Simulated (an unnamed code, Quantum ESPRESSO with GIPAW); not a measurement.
# YOF: NMR parameters from first principles

The task is to compute the NMR parameters of YOF site by site.

**The experiment.** The 89Y shift is 125.6 ppm against aqueous Y3+, in “Recent progress in solid-state NMR of spin-½ low-γ nuclei applied to inorganic materials” (Recent progress in solid-state NMR of spin-½ low-γ nuclei applied to inorganic materials, 2023), quoting earlier work.

Method: DFT, PBEsol, plane-wave PAW (pslibrary 1.0.0 recipes), scalar-relativistic, GIPAW; a patched development version of the program, in Quantum ESPRESSO with GIPAW 8.0dev (patched build).

Report form: the programs' logs are mostly left out.

**1. The starting structure**

Symmetry: R-3m, No. 166, trigonal system. The conventional cell has a = 3.797 Å, b = 3.797 Å, c = 18.890 Å, α = 90.00°, β = 90.00°, γ = 120.00°. Nearest to Y lie 4 O at 2.26 Å and 4 F at 2.43 to 2.44 Å. Nearest to F lie 4 Y at 2.43 to 2.44 Å. O has 4 Y at 2.26 Å nearest. Farther neighbours and most contacts between anions are not listed.

As a file:

```cif
data_structure
_symmetry_space_group_name_H-M 'P 1'
_symmetry_Int_Tables_number 1
_cell_length_a 6.6674
_cell_length_b 6.6674
_cell_length_c 6.6674
_cell_angle_alpha 33.087
_cell_angle_beta 33.087
_cell_angle_gamma 33.087
_cell_volume 78.62
loop_
_atom_site_label
_atom_site_type_symbol
_atom_site_fract_x
_atom_site_fract_y
_atom_site_fract_z
_atom_site_occupancy
Y1 Y 0.75892 0.75892 0.75892 1
Y2 Y 0.24108 0.24108 0.24108 1
F3 F 0.62996 0.62996 0.62996 1
F4 F 0.37004 0.37004 0.37004 1
O5 O 0.87841 0.87841 0.87841 1
O6 O 0.12159 0.12159 0.12159 1
```

The cell is an entry of the Crystallography Open Database.

This structure had its atoms relaxed beforehand (DFT, PBEsol, plane-wave PAW (pslibrary 1.0.0 recipes), Quantum ESPRESSO with GIPAW), starting from the database entry, since shieldings follow bond lengths closely.

**2. Self-consistent run**

GIPAW is a response on top of the ground state, so the wavefunctions come first. Their errors pass straight into the induced current, hence the tight threshold. No empty states are asked for: the response is solved without them. The mesh has a spacing of 0.39 Å⁻¹ at most. The PAW files were made with ld1.x from the pslibrary 1.0.0 recipes, with GIPAW reconstruction switched on (the recipe of F slightly mended, as the packaged one fails to give a sound file).

Contents of scf.in:

```
&control
  calculation = 'scf'
  prefix = 'x'
  outdir = './tmp/'
  pseudo_dir = './'
/
&system
  ibrav = 0
  nat = 6
  ntyp = 3
  ecutwfc = 55
  ecutrho = 330
  nbnd = 24
/
&electrons
  conv_thr = 1.0d-10
  mixing_beta = 0.7
  electron_maxstep = 100
/
ATOMIC_SPECIES
  Y 88.906 Y.pbesol-spn-kjpaw_psl.1.0.0-gipaw.UPF
  F 18.998 F.pbesol-n-kjpaw_psl.1.0.0-gipaw.UPF
  O 15.999 O.pbesol-n-kjpaw_psl.1.0.0-gipaw.UPF
CELL_PARAMETERS angstrom
  1.89850000 1.09609949 6.29666667
  -1.89850000 1.09609949 6.29666667
  0.00000000 -2.19219897 6.29666667
ATOMIC_POSITIONS crystal
  Y 0.75891650 0.75891650 0.75891650
  Y 0.24108350 0.24108350 0.24108350
  F 0.62996323 0.62996323 0.62996323
  F 0.37003677 0.37003677 0.37003677
  O 0.87841015 0.87841015 0.87841015
  O 0.12158985 0.12158985 0.12158985
K_POINTS automatic
  5 5 5 0 0 0
```

On the command line:

```console
> mpirun -np 4 pw.x -nk 4 -in scf.in > scf.out
```

It converged in 22 cycles to an estimated accuracy of 8e-11 Ry, on 19 irreducible k-points.

**3. GIPAW: job nmr**

The job finds the current that a weak uniform field induces (applied as a long wave, q_gipaw) and the field that this current makes at each nucleus. On atoms with p or d valence electrons much of the paramagnetic part arises close to the nucleus, where the PAW partial waves rebuild the true states. pawproj makes the reconstruction use the PAW data sets' own projectors.

Contents of nmr.in:

```
&inputgipaw
  job = 'nmr'
  prefix = 'x'
  tmp_dir = './tmp/'
  restart_mode = 'from_scratch'
  verbosity = 'low'
  q_gipaw = 0.01
  spline_ps = .true.
  conv_threshold = 1.0d-11
  use_nmr_macroscopic_shape = .false.
  pawproj(1) = .true.
  pawproj(2) = .true.
  pawproj(3) = .true.
/
```

On the command line:

```console
> mpirun -np 4 gipaw.x -in nmr.in > nmr.out
```

The f-sum rule is met to 0.0067 of 48.9 (0.01 %). Converged shieldings require that this miss be small, but a small miss does not prove them. gipaw.x warns that with these symmetry operations the susceptibility and the shape term are unreliable; the other terms are not touched.

From the symmetric part of each tensor, with principal values σ11 ≤ σ22 ≤ σ33: σ_iso is their mean, the span is σ33 − σ11 and the skew 3(σ_iso − σ22)/span. (gipaw.x prints an anisotropy in another convention.)

```csv
site,atom no.,atoms in cell,σ_iso (ppm),span (ppm),skew
Y,1,2,2483.4,211.3,-1.00
F,3,2,202.0,80.6,1.00
O,5,2,-206.1,95.8,-1.00
```

The macroscopic shape term is switched off. For a spherical sample the valence susceptibility of this run would add about 8 ppm to every site, a rough estimate, since the susceptibility converges slowly and lacks part of the PAW terms, above all in hexagonal and trigonal cells. Differences within the crystal don't depend on it, but shieldings of different compounds can't be compared to better than a few ppm without it.

An axis of order three or more runs through Y, F and O, so two principal values coincide and the skew is ±1. In this run the largest span among the lighter atoms is that of O (site symmetry 3m), with principal values -269.9, -174.2 and -174.2 ppm.

**4. Quadrupolar couplings**

17O has a quadrupole moment, which couples to the field gradient and broadens the lines. The gradient is a property of the ground-state density and needs no response; it is taken from a second code that counts the whole PAW charge. C_Q = eQV_zz/h, with Q = -0.02558 barn for 17O.

This step: DFT, PBEsol, plane-wave PAW, default files (PAW set soft_2), scalar-relativistic, field gradients (unnamed code), on the same atoms.

Contents of input.yaml:

```yaml
crystal:
  lattice:
    - [1.8985, 1.0960994861, 6.2966666667]
    - [-1.8985, 1.0960994861, 6.2966666667]
    - [0.0, -2.1921989721, 6.2966666667]
  atoms:
    - { symbol: "Y", position: [0.7589164983, 0.7589164983, 0.7589164983] }
    - { symbol: "Y", position: [0.2410835017, 0.2410835017, 0.2410835017] }
    - { symbol: F, position: [0.6299632274, 0.6299632274, 0.6299632274] }
    - { symbol: F, position: [0.3700367726, 0.3700367726, 0.3700367726] }
    - { symbol: O, position: [0.8784101543, 0.8784101543, 0.8784101543] }
    - { symbol: O, position: [0.1215898457, 0.1215898457, 0.1215898457] }
kpoints:
  mp_grid: { grid: [5, 5, 5] }
scf:
  occupations: { method: fixed }
hamiltonian:
  xc: pbesol
  pseudopotentials: { kind: paw, frozen_core: stored }
output:
  forces: false
  stress: false
  efg: { quadrupole_moments_barn: { O: -0.02558 } }
```

On the command line:

```console
> dft run input.yaml --threads 4 --pin off --max-ram 8192MiB --backend cpu --events-out ev --progress --plain --runs-dir out
```

Run time: 1.3 s. Hardware: 4 threads; peak memory 0.37 GiB.

Among nuclei of half-integer spin the second-order effect is largest for 17O on O (spin 5/2, C_Q 0.40 MHz): at 9.4 T it moves the centre of gravity of the MAS line by -0.33 ppm from δ_iso, and by a quarter of that at twice the field, by δ_Q = −(3/40)(C_Q/ν0)²(1 + η²/3)[I(I+1) − 3/4]/[I²(2I−1)²] × 10⁶ ppm with ν0 = 54.3 MHz.

**5. Sites, surroundings and shifts**

A shielding is counted from the bare nucleus and a shift from a reference compound, with the opposite sign. A fitted line does better than one reference, as its slope takes up part of the functional's error.

To turn shieldings into shifts, lines fitted to measured solids are used. 19F: δ = (90.6 − σ) / 1.258, zero at CFCl3, fitted to 14 measured values, from BaF2, BaLiF3, CdF2, InF3, K3YF6, KF, LiF, MgF2 and NaF and others, with a scatter of 7.1 ppm r.m.s. (CaF2, LaF3 and ScF3 fall off this line, as semilocal functionals put their cations' empty d or f shells too low, and are left out), on σ without the shape term. Kinds of site that fitted badly were split off after the misses were seen, so the scatter is that of the points kept.

Covalently bonded atoms count as neighbours within 1.18 times the sum of their radii. Otherwise a cation's neighbours lie within 1.2 times its shortest bond (1.3 for large cations, each anion's radius taken off where they differ), and an anion's are the cations that count it.

```csv
site,atom no.,atoms in cell,surroundings,bonds (Å),δ_iso (ppm),C_Q (MHz),η_Q
Y,1,2,YF4O4,2.26 to 2.44,-,-,-
F,3,2,bound to Y4,2.43 to 2.44,-88.6,-,-
O,5,2,bound to Y4,2.260,-,0.40,0.00
```

Simulated spectrum: 89Y MAS at 8 kHz, 23.5 T (49.2 MHz), lines broadened by 1.5 ppm; the axis counts ppm from the isotropic position of Y, as −Δσ; rigid lattice, with dipolar and J couplings left out. Its lines over 1.5 % of the strongest:

```csv
offset (ppm),area
162.5,0.05
0.0,1.00
-162.5,0.06
```

Spinning sidebands lie 162.5 ppm apart.

Simulated spectrum: 19F MAS at 30 kHz, 14.1 T (565.1 MHz), lines broadened by 2 ppm; rigid lattice, with dipolar and J couplings left out. Lines over 1.5 % of the strongest (ppm: area): -35.5: 0.05, -88.6: 1.00, -141.7: 0.04. Spinning sidebands lie 53.1 ppm apart.

**6. Result**

Each row names what was changed: another mesh tests the sampling of the zone; another functional shows how far the paramagnetic term hangs on the exchange-correlation form; another cutoff tests the basis.

Changes of σ_iso (ppm) against the run above (PBEsol, cutoffs 55 and 330 Ry, mesh 5×5×5).

```csv
run,f-sum miss,Y,F,O
mesh 6×6×6,0.0067,+0.1,+0.3,+0.1
BLYP,0.0064,+25.4,+15.4,+11.8
cutoffs 70 and 420 Ry,0.0013,+0.8,+0.0,+0.6
```

The largest move is +25.4 ppm, on Y, from BLYP.

**7. A bad input**

For contrast, the same job on a spoilt input.

scf.in: that of step 2 with these lines changed.

```diff
@@ -35,2 +35,2 @@
 K_POINTS automatic
-  5 5 5 0 0 0
+  1 1 1 0 0 0
```

On the command line:

```console
> mpirun -np 4 pw.x -in scf.in > scf.out
```

This SCF reached its threshold; then the response:

nmr.in is that of step 3.

On the command line:

```console
> mpirun -np 4 gipaw.x -in nmr.in > nmr.out
```

The run ends without an error, but the fault (Gamma alone for a small cell) moves σ_iso of Y by -1230.3 ppm (both without the shape term); the f-sum rule is missed by 2.9 electrons. Its numbers are not to be used. The induced current is an integral over the zone, which one k-point of a small cell samples far too coarsely.

**8. Against experiment**

Without a fitted line the measured shift still tests the calculation: for an exact theory σ + δ is one number for all compounds of a nucleus, up to the shape term, which is left out of σ and differs by some ppm between compounds.

```csv
"nucleus, site",σ_iso (ppm),measured δ (ppm),σ + δ (ppm),"σ + δ of other compounds, same level"
"89Y, Y",2483.4,125.6,2609.0,"Y(OH)3 2556.0, YF3 2591.3"
```

**9. Results**

| Item | Value |
| --- | --- |
| 89Y shielding without shape term | 2483.4 ppm |
| 19F shift | -88.6 ppm |
| 17O shielding without shape term | -206.1 ppm |
| 17O size of C_Q | 0.40 MHz |

In words: 89Y has one site (YF4O4), with isotropic shielding 2483.4 ppm (shape term left out). A shift needs a reference, δ = σ_ref − σ, fixed on measured compounds; for 89Y of this kind at this level too few were at hand, or they scattered too widely about a line, so none is given. 19F has one site (bound to Y4), with isotropic shift -88.6 ppm. For 89Y, σ + δ is 2609.0 ppm here and 2573.6 ppm on average over 2 other sites: with that reference and slope one the shift would be off by -35.3 ppm. Going to mesh 6×6×6 changes no isotropic shielding by more than 0.31 ppm, so the main run is converged in that respect. Going to cutoffs 70 and 420 Ry changes no isotropic shielding by more than 0.85 ppm, so the main run is converged in that respect. The largest change with the functional is 25.4 ppm in absolute shielding; part of that drops out once each functional has its own reference line. The scalar-relativistic files are used with non-relativistic response operators, which weighs most on the heavy atoms' own shieldings. In PBE checks against another PAW code, field gradients made this way came out (cores as stored) 4 to 9 % larger on O (three silicas and corundum) and 6 % smaller on Al (corundum alone). This build of gipaw.x prints that it is not audited and that its numbers are no references by themselves. It also reports spline_ps as false although the input sets it; why was not traced. The field gradients use PAW files made for PBE. Without spin-orbit coupling, gradients at and beside the heavy atoms are unsure.

[Logs are printed without paths, hosts, clocks, repeated set-up lines and the standing remarks that a program may print on its own settings, such as how far it seeks lower states.]

[Hosts, paths, dates, database ids (printed as entryN), source tags and the programs' standing remarks are cut or masked in the printed files.]

[Where no reference line passes its bar on scatter, no shift is given, so a measured shift of this compound may stand uncompared.]
